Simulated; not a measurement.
**Vibrations at H_i in La2O3 (P-3m1)**

Which modes are local to H_i in La2O3 (P-3m1), and how do they shift with mass?

Main program and level: unnamed code; plane-wave PAW DFT, PBE; finite-displacement force constants among the atoms nearest to a defect, the others at rest; PAW set soft_1.

## (1) The starting structure

The cell holds 91 atoms: 36 La, 54 O and 1 H. Its edges and angles: a = 11.822 Å, b = 11.822 Å, c = 12.376 Å, α = 90.0°, β = 90.0°, γ = 120.0°. It derives from La2O3 (space group P-3m1). Nearest the centre at fractional (0.611, 0.722, 0.438): La51 at 1.45 Å, O90 at 1.58 Å, H91 at 1.68 Å, O44 at 2.45 Å, O84 at 2.45 Å, La47 at 3.00 Å, La87 at 3.00 Å, La41 at 3.11 Å. The cell carries charge −1.

The cell's shortest repeat is 11.8 Å.

## (2) Vibrational modes, charge −1

Displacing only the atoms next to the defect is far cheaper than the whole cell and serves for modes that stay there; each atom costs up to six self-consistent solves.

The 6 atoms nearest to the defect's light atom are displaced in turn, the others stay at rest.

File phon.qm1/input.yaml:

```yaml
crystal:
  lattice:
    - [11.82171805, -9.0e-08, 0.0]
    - [-5.91085895, 10.23790819, 0.0]
    - [0.0, 0.0, 12.37571901]
  atoms:
    - { symbol: La, position: [0.22258110628, 0.11078367665, 0.37643137153] }
    - { symbol: La, position: [0.11205646676, 0.22130749124, 0.12353723436] }
[... 7 atom lines left out ...]
    - { symbol: O, position: [0.00013154665, -0.00045929911, 0.49805950653] }
    - { symbol: La, position: [0.22165484192, 0.44486194234, 0.37601976832] }
[... 6 atom lines left out ...]
    - { symbol: O, position: [0.22649372329, 0.44572308763, 0.67631884175] }
[... 2 atom lines left out ...]
    - { symbol: La, position: [0.22164840403, 0.77585442784, 0.37602705693] }
[... 8 atom lines left out ...]
    - { symbol: O, position: [0.001357662, 0.66841244262, 0.49854391123] }
    - { symbol: La, position: [0.55751141372, 0.11171691968, 0.37603025803] }
[... 9 atom lines left out ...]
    - { symbol: La, position: [0.55758406723, 0.4448768796, 0.37600998871] }
    - { symbol: La, position: [0.4424962107, 0.55067822938, 0.12114997934] }
    - { symbol: O, position: [0.55544190009, 0.44388445711, 0.17554881651] }
    - { symbol: O, position: [0.44538157758, 0.5564295063, 0.31937073576] }
[... 2 atom lines left out ...]
    - { symbol: La, position: [0.4490335211, 0.563620563, 0.62588759922] }
    - { symbol: O, position: [0.55362565973, 0.44570184259, 0.67642810342] }
[... 1 atom line left out ...]
    - { symbol: O, position: [0.33383879296, 0.33325506008, 0.49807171956] }
    - { symbol: La, position: [0.55583866309, 0.77751618881, 0.36527707307] }
    - { symbol: La, position: [0.44247368383, 0.890894633, 0.12110743864] }
    - { symbol: O, position: [0.55587522981, 0.77747886861, 0.1620585634] }
    - { symbol: O, position: [0.44533290319, 0.88803419671, 0.31927210571] }
[... 2 atom lines left out ...]
    - { symbol: La, position: [0.4490477091, 0.88434176605, 0.62586801874] }
    - { symbol: O, position: [0.55594342592, 0.77749966289, 0.70824702973] }
[... 1 atom line left out ...]
    - { symbol: O, position: [0.30739510158, 0.65333487069, 0.49573475338] }
    - { symbol: La, position: [0.88850602786, 0.11170549327, 0.37601586201] }
[... 6 atom lines left out ...]
    - { symbol: O, position: [0.88766236464, 0.10689862398, 0.67632363532] }
[... 1 atom line left out ...]
    - { symbol: O, position: [0.68002819047, 0.02595312565, 0.49575399713] }
[... 1 atom line left out ...]
    - { symbol: La, position: [0.77795778959, 0.55541475214, 0.1206697682] }
[... 1 atom line left out ...]
    - { symbol: O, position: [0.77957017975, 0.55380981182, 0.31752623674] }
[... 2 atom lines left out ...]
    - { symbol: La, position: [0.77775377178, 0.55562652003, 0.62113443663] }
[... 2 atom lines left out ...]
    - { symbol: O, position: [0.66495992539, 0.33201847012, 0.49853860897] }
    - { symbol: La, position: [0.88849399098, 0.77578876953, 0.37600335971] }
    - { symbol: La, position: [0.78267660455, 0.89086217116, 0.12114513452] }
    - { symbol: O, position: [0.88948851869, 0.77793118814, 0.1755435239] }
    - { symbol: O, position: [0.77693509536, 0.88798247784, 0.31934681568] }
[... 2 atom lines left out ...]
    - { symbol: La, position: [0.76975463794, 0.88435054437, 0.62590747215] }
    - { symbol: O, position: [0.88768353295, 0.77974893959, 0.67643645034] }
[... 1 atom line left out ...]
    - { symbol: O, position: [0.68034394199, 0.65302794134, 0.49575299497] }
    - { symbol: H, position: [0.55603241304, 0.77730959773, 0.53925360306] }
  host:
    repeats: [3, 3, 2]
    atoms:
      - { symbol: La, position: [0.66666667, 0.33333333, 0.75262921] }
      - { symbol: La, position: [0.33333333, 0.66666667, 0.24737079] }
      - { symbol: O, position: [0.66666667, 0.33333333, 0.35468773] }
      - { symbol: O, position: [0.33333333, 0.66666667, 0.64531227] }
      - { symbol: O, position: [0.0, 0.0, 0.0] }
total_charge: -1
basis:
  ecutwfc: 420
  xc_grid: 2
hamiltonian:
  xc: pbe
  pseudopotentials: { kind: paw, paw: { folder: soft_1 } }
kpoints:
  mp_grid: { grid: [1, 1, 1] }
scf:
  occupations: { method: fermi_dirac, width: 0.01 }
  max_iter: 100
output: {}
checkpoint:
  read: "../qm1.relax_smeared.run"
  write: "../phon.qm1.run"
  compress: false
  write_wavefunctions: false
  write_every: 100000
phonons:
  supercell: [1, 1, 1]
  displaced_sites: [46, 50, 56, 57, 86, 90]
```

The run is started by

```sh
$ dft run input.yaml --threads 4 --pin off --max-ram 11304MiB --backend cpu --events-out ev --progress --plain --runs-dir out
```

Numbers of over 12 decimals in the logs are rounded to 6 here.

Output:

```text
[... repeated set-up lines and file paths are left out, and long positions are rounded to six places ...]
Engine: dft, aarch64-unknown-linux-gnu
Pseudopotentials: kind: paw
Pseudopotential: La, paw, valence charge 11, recommended cutoff 420 eV (normal), soft_1/La.paw
Pseudopotential: O, paw, valence charge 6, recommended cutoff 420 eV (normal), soft_1/O.paw
Pseudopotential: H, paw, valence charge 1, recommended cutoff 420 eV (normal), soft_1/H.paw
Functional definition: PBE
  parameter kappa = 0.804
  parameter beta = 0.066725
  exchange = pbe_x(kappa = kappa, mu = beta*pi^2/3)
  correlation = pbe_c(beta = beta)
Crystal: 91 atoms, lattice volume = 1497.829 Å³
Basis set: ecut = 420 eV, 29333 PW (Γ), exchange–correlation on 160×160×180 points (8 copies of the dense FFT grid, shifted against one another)
Bands: 452, of which v1, the nominal top of the filled ones, is band 361 counted from 1 (360 counted from 0)
Symmetry: 1 space group operations
k-points: 1
Non-local potential: La, projectors of the file, l = 0: 3, l = 1: 2, l = 2: 2, l = 3: 3
Non-local potential: O, projectors of the file, l = 0: 2, l = 1: 2, l = 2: 1
Non-local potential: H, projectors of the file, l = 0: 2, l = 1: 1
PAW form: soft (Blöchl's): semilocal exchange-correlation on the pseudo side does not see the compensation charge
PAW one-centre angular grid: La, 590 points (default); XC on 64 Gauss nodes
PAW one-centre angular grid: O, 110 points (default); XC on 64 Gauss nodes
PAW one-centre angular grid: H, 110 points (default); XC on 64 Gauss nodes
Initial density: read from a saved state, or passed on in memory by an earlier SCF of this step, an earlier step, the calling program or the single point that the run made first
Stability of the state it starts from, as read at its close in the unpolarized treatment: not read negative (Ritz values of 1 − χ₀K, real part plus size of imaginary part, from 1.1 to 1.4, by its mixing steps under no symmetry)
Initial wavefunctions: those read from a saved state, or passed on in memory by an earlier step or the calling program
Functional: x = pbe(κ = 0.804, μ = 0.219515), c = pbe(β = 0.066725)
iter 1 solved again at ethr=9.40e-12 eV; its pass at ethr=3.10e-3 eV (dr2=6.78e-8 eV) is discarded
SCF iter   1: F=—  HF=-255827.684735 eV  |F-HF|=—  |Δ(HF+E_count)|=         —  Δρ=2.30e-6  dr2=6.73e-8  ethr=9.40e-12  ⟨swp⟩=4.0  Hψ=1598  notcnv=0
preconditioner: auto → Resta (q_TF=auto, 2.416 Å⁻¹)  ε∞=4.9  [insulator: Δε(μ)=2.969 eV  Ē_g=12.421 eV  σ=0.010 eV  W_gap=1.00  n_scr=362 (ndim 8)  ℏωp=24.5 eV  f_vac=0.022  D(μ)=0.00/eV (n_scr^D=0)  ε∞_Penn≈4.9]
SCF iter   2: F=—  HF=-255827.684735 eV  |F-HF|=—  |Δ(HF+E_count)|=   4.02e-9  Δρ=1.12e-6  dr2=1.74e-8  ethr=9.33e-12  ⟨swp⟩=2.0  Hψ=777  notcnv=0
SCF iter   3: F=—  HF=-255827.684735 eV  |F-HF|=—  |Δ(HF+E_count)|=   2.76e-9  Δρ=5.99e-7  dr2=5.68e-9  ethr=2.41e-12  ⟨swp⟩=2.0  Hψ=742  notcnv=0
SCF iter   4: F=—  HF=-255827.684735 eV  |F-HF|=—  |Δ(HF+E_count)|=   5.50e-9  Δρ=2.96e-7  dr2=1.31e-9  ethr=1.00e-12  ⟨swp⟩=2.0  Hψ=740  notcnv=0
SCF iter   5: F=—  HF=-255827.684735 eV  |F-HF|=—  |Δ(HF+E_count)|=  3.49e-10  Δρ=6.45e-8  dr2=7.95e-11  ethr=1.00e-12  ⟨swp⟩=2.0  Hψ=615  notcnv=0
SCF iter   6: F=-255827.684735 eV  HF=-255827.684735 eV  |F-HF|=2.91e-11  |Δ(HF+E_count)|=    0.00e0  Δρ=2.33e-8  dr2=9.69e-12  ethr=1.00e-12  ⟨swp⟩=4.0  Hψ=1503  notcnv=0
SCF 1 converged in 6 iterations: F = -255827.684735 eV  dr2 = 9.69e-12
[...]
SCF 2 converged in 10 iterations: F = -255827.684698 eV  dr2 = 9.11e-13
[...]
SCF 3 converged in 8 iterations: F = -255827.684698 eV  dr2 = 5.85e-13
[...]
SCF 4 converged in 10 iterations: F = -255827.684701 eV  dr2 = 9.78e-13
[...]
SCF 5 converged in 8 iterations: F = -255827.684701 eV  dr2 = 5.76e-13
[...]
SCF 6 converged in 10 iterations: F = -255827.684707 eV  dr2 = 3.78e-12
[...]
SCF 7 converged in 8 iterations: F = -255827.684709 eV  dr2 = 6.94e-13
[...]
SCF 8 converged in 10 iterations: F = -255827.684698 eV  dr2 = 9.58e-13
[...]
SCF 9 converged in 8 iterations: F = -255827.684702 eV  dr2 = 5.42e-13
[...]
SCF 10 converged in 10 iterations: F = -255827.684699 eV  dr2 = 8.23e-13
[...]
SCF 11 converged in 8 iterations: F = -255827.684698 eV  dr2 = 4.89e-13
[...]
SCF 12 converged in 10 iterations: F = -255827.684706 eV  dr2 = 3.83e-12
[...]
SCF 13 converged in 8 iterations: F = -255827.684709 eV  dr2 = 5.37e-13
[...]
SCF 14 converged in 9 iterations: F = -255827.684698 eV  dr2 = 4.88e-12
[...]
SCF 33 converged in 8 iterations: F = -255827.684696 eV  dr2 = 5.17e-13
[...]
SCF 34 converged in 10 iterations: F = -255827.684700 eV  dr2 = 8.42e-13
[...]
SCF 35 converged in 8 iterations: F = -255827.684698 eV  dr2 = 5.28e-13
[...]
SCF 36 converged in 10 iterations: F = -255827.684703 eV  dr2 = 3.89e-12
[...]
SCF 37 converged in 8 iterations: F = -255827.684712 eV  dr2 = 5.10e-13
SCF converged after 6 iterations
Free energy (F): -255827.684735 eV
Harris-Foulkes:  -255827.684735 eV  (|F-HF|=2.91e-11)
Internal energy: -255827.684735 eV  (E = F + TS)
E sigma→0 (E₀):  -255827.684735 eV
Fermi energy:    11.753673 eV
--- Per-component energies (eV) ---
  E_band       = -313.052223
  E_kinetic    = 15875.592735
  E_local      = -27305.284500  (includes V_loc(G=0)·N_el)
  E_nonlocal   = 5966.661797
  E_hartree    = 10186.363096
  E_xc         = -9091.120920
  E_vxc        = -10258.221848  (∫ρ·V_xc dr)
  E_paw        = -203781.142767  (= ΣΔE_a)
  E_vpaw       = -4964.566271  (= ΣTr[D̂ρ^β])
  E_aug_tail   = 0.039705  (compensation charges beyond the density's cutoff)
  E_ewald      = -47678.793881
  E_smearing   = -0.000000  (= −TS)
  E_closure    = -0.000000  (closes the sum)
  E_deformation_potential = -20.200672  (in the stress; not in F)
  Σ components = -255827.684735   (vs F -255827.684735, Δ=0.00e0)
--- Forces (eV/Å), atoms counted from 1 ---
  atom   1  La    -0.00023536     0.00005515     0.00110529
  atom   2  La    -0.00058480     0.00016521    -0.00139022
  [... 38 atoms left out ...]
  atom  41  La     0.00057921     0.00044581     0.00045107
  [... 2 atoms left out ...]
  atom  44  O      0.00044192    -0.00146820    -0.00135989
  [... 2 atoms left out ...]
  atom  47  La     0.00016175     0.00007193    -0.00035071
  [... 3 atoms left out ...]
  atom  51  La     0.00047750     0.00093441     0.00032545
  [... 8 atoms left out ...]
  atom  60  O     -0.00032656    -0.00121869     0.00000613
  [... 20 atoms left out ...]
  atom  81  La    -0.00064353    -0.00021993     0.00090226
  [... 2 atoms left out ...]
  atom  84  O      0.00096438    -0.00004165    -0.00004268
  [... 2 atoms left out ...]
  atom  87  La     0.00158482     0.00048461    -0.00171771
  [... 2 atoms left out ...]
  atom  90  O     -0.00082467     0.00030418     0.00001352
  atom  91  H      0.00009520    -0.00029507     0.00366305
  max |Σ_I F_I| component: 1.73e-6 eV/Å
--- Band table (eV) ---
  k-point 0: bands = ["-20.4862", "-20.4063", "-20.4016", "-20.4009", [... 444 left out ...] "14.5865", "14.6001", "14.6002", "14.6036"]
--- Phonons: 36 displaced members + reference (amplitude 0.0025 Å, Σ member SCF iterations 321) ---
  symmetry images taken by strict's conditions (phonons.symmetry_images: auto; settled by no image being taken that strict refuses)
  force constants formed among 6 of 91 sites (La 46, La 50, La 56, O 57, La 86, H 90); the other 85 at rest. The modes move the named sites alone.
  the frequencies, the zero-point energy and the sums are of the block with the acoustic sum rule laid on its rows. Row sums over every site: 2.2e-4 eV/Å² at the most
  transpose residual: 5.3e-5 eV/Å²
  largest component of a force at the reference: 3.7e-3 eV/Å on a named site, 2.2e-3 eV/Å on a site at rest
  frequencies among the named sites at Γ of the cell (cm⁻¹): 113.10 113.14 120.55 122.38 122.54 135.85 153.00 153.10 155.59 164.40 164.41 183.51 318.04 318.45 492.74 774.17 775.98 1550.27
  unstable modes among the named sites: 0
  frequencies as built, with no sum rule (cm⁻¹): 113.10 113.14 120.55 122.38 122.54 135.85 152.99 153.10 155.59 164.40 164.41 183.51 318.04 318.45 492.73 774.16 775.97 1550.26
  zero-point energy: 0.367689 eV/cell   skipped modes (ω ≤ 0): 0
  not written: the harmonic force-constant file, the file of eigenvectors (these modes' are written with the force constants), the density of states and the dispersion, which are of every site
```

The job ended after 14 min (4 threads of Arm Neoverse V1, shared host; peak memory 2.3 GiB; 54 min of CPU time).

In the SCF lines HF is the Harris–Foulkes energy and dr2 the Hartree energy of the density residual, in eV; the loop may stop once dr2 is under the threshold and the program's other checks hold. Hψ counts applications of the Hamiltonian.

Frequencies (cm⁻¹): 113, 113, 121, 122, 123, 136, 153, 153, 156, 164, 164, 184, 318, 318, 493, 774, 776, 1550.

The highest modes, neighbours within 0.3 cm⁻¹ together, with the atoms that hold the largest share of the mass-weighted motion:

```csv
mode (cm⁻¹),modes,mostly on,share
1550,1,H91,0.99
776,1,H91,0.99
774,1,H91,0.99
493,1,O58,0.98
318,1,O58,0.97
318,1,O58,0.97
184,1,4 La atoms,1.00
164,2,4 La atoms,1.00
156,1,4 La atoms,1.00
153,2,4 La atoms,1.00
```

Displacements in the mode at 1550 cm⁻¹, the longest set to 1:

```csv
atom,x,y,z
H91,0.00,0.00,1.00
O58,0.00,0.00,-0.03
```

The same force constants with one atom's mass changed (harmonic; one of equivalent atoms and modes; a selection: the three modes with most weight on each atom were tried, and rows pass where the shift fits the atom's share). 0.113 u is the muon, whose zero-point motion makes the harmonic value poor.

```csv
atom,mass (u),new mass (u),mode (cm⁻¹),with the new mass (cm⁻¹),old over new
H91,1.008,0.113,1550,4598,0.337
H91,1.008,0.113,776,2301,0.337
H91,1.008,0.113,774,2295,0.337
H91,1.008,2.014,1550,1104,1.404
H91,1.008,2.014,776,554,1.401
H91,1.008,2.014,774,553,1.401
H91,1.008,3.016,1550,910,1.703
H91,1.008,3.016,776,459,1.691
H91,1.008,3.016,774,458,1.691
O58,15.999,17.999,493,465,1.059
O58,15.999,17.999,318,301,1.059
```

## (3) What came out

| Item | Value |
| --- | --- |
| atoms displaced | 6 |
| highest modes | 1550, 776, 774, 493 cm⁻¹ |
| highest mode lies on | H91, share 0.99 |

In words: The highest mode among the displaced atoms lies at 1550 cm⁻¹, with a share of 0.99 on H91. More than 3 % above the host's highest zone-centre mode (537 cm⁻¹, from a linear-response run of the host's unit cell, which may be at another functional or a lower cutoff, so it is good to some per cent) lie 1550 cm⁻¹ (H91), 776 cm⁻¹ (H91), 774 cm⁻¹ (H91). A mode above the host's spectrum can't spread into the crystal, and holding atoms can only lower the highest mode, so that one is local unless the host has higher modes off the zone centre. In the relaxed cell the nearest neighbours of H91 are O58 at 2.09 Å, La51 at 2.15 Å and La47 at 2.44 Å. Whether the electrons beyond those of H⁺ bind to the hydrogen or fill the cell's lowest conduction state wasn't tested here; in the second case these are the modes of H⁺ beside free electrons. Deuterium moves the 1550 cm⁻¹ mode to 1104 cm⁻¹, a ratio of 1.404 against √2 = 1.414 for a hydrogen on a fixed wall. These values are harmonic: anharmonicity lowers a free stretch of hydrogen by some per cent, and for hydrogen in a short hydrogen bond or a bridge it is much larger. Limits: harmonic modes at zero temperature, the far atoms held, one cell of 91 atoms sampled at the zone centre, and PBE's own bond lengths, which move frequencies by a few per cent.

[Logs are printed without paths, hosts, clocks, repeated set-up lines and the standing remarks that a program may print on its own settings, such as how far it seeks lower states.]

[Hosts, paths, dates, database ids (printed as entryN), source tags and the programs' standing remarks are cut or masked in the printed files.]

[For some hosts the program warned that the k-mesh of the response run may be too coarse for force constants and the static dielectric constant; such warnings are not shown here.]
